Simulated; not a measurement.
# GeS (Pnma): the dielectric response by several routes, part 2 of 2

Aim: the electronic dielectric constant of GeS (Pnma) by perturbation theory, a sum over states and the RPA step of G0W0.

Linear response on PBE, plane waves, PAW. Known limits of the many-body steps: not at the basis limit; no spin-orbit coupling; coarse k mesh.

So far. Step 2 (Response to a homogeneous field): One over ε∞ averages 0.08, well under the quarter of exact exchange in PBE0, which by this rule of thumb may open the gap too far. Step 3 (Independent-particle spectrum): The sum gives ε∞ = 14.52, 14.42 and 13.70 without local fields.

### Step 3. Independent-particle spectrum (continued)

Level of this step: independent-particle optics on PBE, plane waves, PAW.

Independent particles, no local fields, Gaussian width 0.2 eV. Table of ε₁ by photon energy:

| photon energy (eV) | xx | yy | zz |
| --- | --- | --- | --- |
| 0.0 | 14.5 | 14.4 | 13.7 |
| 0.5 | 14.9 | 14.7 | 14.0 |
| 1.0 | 16.4 | 15.8 | 15.3 |
| 1.5 | 21.8 | 18.9 | 19.1 |
| 2.0 | 21.0 | 24.5 | 19.2 |
| 2.5 | 12.2 | 22.6 | 17.4 |
| 3.0 | 8.67 | 12.0 | 15.6 |
| 3.5 | 10.0 | 7.74 | 12.7 |
| 4.0 | 7.37 | 6.20 | 5.26 |
| 4.5 | -0.324 | -0.596 | -3.45 |
| 5.0 | -1.47 | -3.72 | -4.83 |
| 5.5 | -3.54 | -4.04 | -4.02 |
| 6.0 | -5.61 | -6.69 | -5.14 |
| 6.5 | -4.93 | -6.25 | -4.03 |
| 7.0 | -3.51 | -4.68 | -4.04 |
| 7.5 | -2.75 | -3.75 | -2.94 |
| 8.0 | -2.51 | -3.18 | -2.20 |
| 8.5 | -2.26 | -2.77 | -1.36 |
| 9.0 | -1.83 | -2.16 | -1.38 |
| 9.5 | -1.49 | -2.20 | -1.76 |
| 10.0 | -2.08 | -1.86 | -1.62 |
| 10.5 | -2.26 | -1.77 | -1.36 |
| 11.0 | -2.00 | -1.77 | -1.55 |
| 11.5 | -1.68 | -1.74 | -1.79 |
| 12.0 | -1.54 | -1.52 | -1.78 |
| 12.5 | -1.42 | -1.29 | -1.58 |
| 13.0 | -1.20 | -1.14 | -1.26 |
| 13.5 | -0.951 | -0.904 | -1.10 |
| 14.0 | -0.784 | -0.725 | -0.923 |
| 14.5 | -0.623 | -0.618 | -0.775 |
| 15.0 | -0.573 | -0.548 | -0.584 |
| 15.5 | -0.469 | -0.436 | -0.486 |
| 16.0 | -0.370 | -0.369 | -0.388 |
| 16.5 | -0.300 | -0.280 | -0.291 |
| 17.0 | -0.225 | -0.221 | -0.254 |
| 17.5 | -0.164 | -0.145 | -0.177 |
| 18.0 | -0.0997 | -0.0882 | -0.113 |
| 18.5 | -0.0307 | -0.0261 | -0.0682 |
| 19.0 | 0.0374 | 0.0298 | -2.5e-4 |
| 19.5 | 0.0783 | 0.0792 | 0.0710 |
| 20.0 | 0.129 | 0.138 | 0.129 |
| 20.5 | 0.170 | 0.184 | 0.182 |
| 21.0 | 0.220 | 0.226 | 0.223 |
| 21.5 | 0.267 | 0.277 | 0.272 |
| 22.0 | 0.308 | 0.318 | 0.312 |
| 22.5 | 0.350 | 0.351 | 0.352 |
| 23.0 | 0.393 | 0.389 | 0.390 |
| 23.5 | 0.425 | 0.426 | 0.428 |
| 24.0 | 0.461 | 0.466 | 0.464 |
| 24.5 | 0.500 | 0.502 | 0.501 |
| 25.0 | 0.537 | 0.542 | 0.539 |

### Step 4. RPA screening from the G0W0 run

Now the one-shot GW correction: screening in the RPA, then the self-energy of the levels asked for.

This step: G0W0 on PBE, plane waves, PAW.

Contents of input.yaml:

```yaml
crystal:
  lattice:
    - [10.481, 0.0, 0.0]
    - [0.0, 3.646, 0.0]
    - [0.0, 0.0, 4.299]
  atoms:
    - { symbol: Ge, position: [0.1221, 0.25, 0.1277] }
    - { symbol: Ge, position: [0.3779, 0.75, 0.6277] }
    - { symbol: Ge, position: [0.6221, 0.25, 0.3723] }
    - { symbol: Ge, position: [0.8779, 0.75, 0.8723] }
    - { symbol: S, position: [0.8495, 0.25, 0.5023] }
    - { symbol: S, position: [0.6505, 0.75, 0.0023] }
    - { symbol: S, position: [0.3495, 0.25, 0.9977] }
    - { symbol: S, position: [0.1505, 0.75, 0.4977] }
kpoints:
  mp_grid: { grid: [2, 4, 4] }
hamiltonian:
  xc: pbe
scf:
  occupations: { method: fixed }
gw:
  n_empty_bands: 1055
  ecut_chi: 200.0
  qp_bands: [v2, c2]
  qp_kpoints: band_edges
  screening: { model: contour_deformation }
```

Started as:

```sh
dft run input.yaml --threads 2 --pin off --max-ram 92160MiB --backend cuda --events-out ev --progress --plain --runs-dir out --devices 1 --max-vram 13GiB  # rebuilt from the run's record
```

Numbers of over 12 decimals in the logs are rounded to 6 here.

Output:

```text
GPUs: using 1 of 1 available (devices: 1).
[...]
GPU FFT provider: cuFFT
GPU libraries: cuBLAS 13.8.2, cuFFT 12.4.0, cuSOLVER 12.3.4
Crystal: 8 atoms, lattice volume = 164.281 Å³
Basis set: ecut = 420 eV, 3225 PW (Γ)
Bands: 48, of which v1, the nominal top of the filled ones, is band 40 counted from 1 (39 counted from 0)
Symmetry: 8 space group operations
[...]
k-points: 18 of 32
[...]
1    42      9.4677    -9.1418    -4.0552   -13.1848  0.7716     9.4556     9.4556  root
[...]
15    39      6.0847   -15.8776     1.3362   -13.9329  0.7418     5.4683     5.4762  root
    15    40      6.0847   -15.8776     1.3362   -13.9329  0.7418     5.4683     5.4762  root
    15    41      9.4021    -9.1269    -3.9263   -13.0221  0.7679     9.3710     9.3709  root
    15    42      9.4021    -9.1269    -3.9263   -13.0221  0.7679     9.3710     9.3709  root
[key lines of the parts left out:]
SCF converged after 6 iterations
Free energy (F): -20790.260888 eV
Fermi energy:    7.566036 eV
```

The job ended after 69 s (1 × NVIDIA H100 80GB HBM3 (shared by 6 runs) with 2 threads of AMD EPYC 7R13 (Zen 3), shared host; peak memory 5.1 GiB).

Numbers from this step:

| Item | Value |
| --- | --- |
| bands summed | 1095 |
| RPA ε∞ on this mesh (eigenvalues) | 11.05, 11.57, 16.02 |
| plane waves in the screening matrix | 1057 |
| G0W0 gap on the mesh | 1.600 eV |
| k of the valence top | 0, 0, 0 |
| k of the conduction bottom | 0, 0, 0 |
| starting gap on the mesh | 1.127 eV |
| least direct G0W0 gap on the computed points | 1.600 eV |

The gap on the mesh goes from 1.13 eV to 1.60 eV, a correction of +0.47 eV. Between the two edge states, bare exchange in place of the xc potential would open the gap by 5.19 eV, and correlation takes back 4.72 eV.

Mean over the mesh in bins of 0.25 1/Å. Static inverse dielectric function, diagonal against length of q+G:

| length of q+G (Å⁻¹) | static inverse dielectric function, diagonal |
| --- | --- |
| 0.33 | 0.115 |
| 0.52 | 0.155 |
| 0.76 | 0.216 |
| 1.00 | 0.285 |
| 1.25 | 0.366 |
| 1.50 | 0.442 |
| 1.76 | 0.515 |
| 2.00 | 0.577 |
| 2.26 | 0.641 |
| 2.51 | 0.695 |
| 2.76 | 0.741 |
| 3.02 | 0.781 |
| 3.26 | 0.813 |
| 3.50 | 0.842 |
| 3.75 | 0.868 |
| 4.00 | 0.892 |
| 4.25 | 0.912 |
| 4.50 | 0.927 |
| 4.76 | 0.940 |
| 5.00 | 0.950 |
| 5.25 | 0.959 |
| 5.51 | 0.966 |
| 5.75 | 0.971 |
| 6.00 | 0.976 |
| 6.25 | 0.980 |
| 6.50 | 0.984 |
| 6.75 | 0.987 |
| 7.00 | 0.990 |
| 7.19 | 0.991 |

### Step 5. The values together

Times are wall times on 1 × NVIDIA H100 80GB HBM3 (shared by 6 runs) with 2 threads of AMD EPYC 7R13 (Zen 3), shared host, good to a factor of about two.

| method | mesh | ε∞, low | middle | high | mean | time |
| --- | --- | --- | --- | --- | --- | --- |
| perturbation theory (local fields and xc kernel) | 2×6×6 (response on 1008 points) | 12.54 | 13.41 | 13.57 | 13.18 | 65 s |
| sum over states (no local fields) | 2×6×6 | 13.70 | 14.42 | 14.52 | 14.22 | 45 s |
| RPA with local fields, on the GW mesh | 2×4×4 | 11.05 | 11.57 | 16.02 | 12.88 | 69 s |

### Step 6. Summary of results

```yaml
perturbation_theory_local_fields_and_xc_kernel: 12.54, 13.41, 13.57
sum_over_states_no_local_fields: 13.70, 14.42, 14.52
rpa_with_local_fields_on_the_gw_mesh: 11.05, 11.57, 16.02
```

Mean Born effective charge: Ge1 2.93, S5 -2.93 e. Distinct peaks of the ε₂ (xx) stand at 2.4 and 4.1 eV; the one at 4.1 eV is strongest. The loss function (xx) has its highest peak at 18.9 eV. The sum without local fields gives 14.22 in the mean against 13.18 by perturbation theory; local fields lower ε∞ and the xc kernel gives part of it back, though the sum also carries the error of its own mesh. The RPA values on the 2×4×4 mesh average 0.98 times those of perturbation theory (means 12.88 and 13.18, which can hide unlike anisotropies). Without the xc kernel RPA should lie a little lower, and the mean does, by little. PBE usually puts the gap too low, which tends to raise ε∞. Ions are clamped, so the lattice part of the static constant is not in these numbers.

[Paths, hosts, dates, memory and timing lines, banners, echoed tables and standing remarks are left out of the program output.]

[Logs are printed without paths, hosts, clocks, repeated set-up lines and the standing remarks that a program may print on its own settings, such as how far it seeks lower states.]

[Runs of the session that timed out or met a known fault of the program may be left out.]

[Cells called generated may have been cut or substituted from an entry of the Crystallography Open Database or the Materials Project.]

[Hosts, paths, dates, database ids (printed as entryN), source tags and the programs' standing remarks are cut or masked in the printed files.]
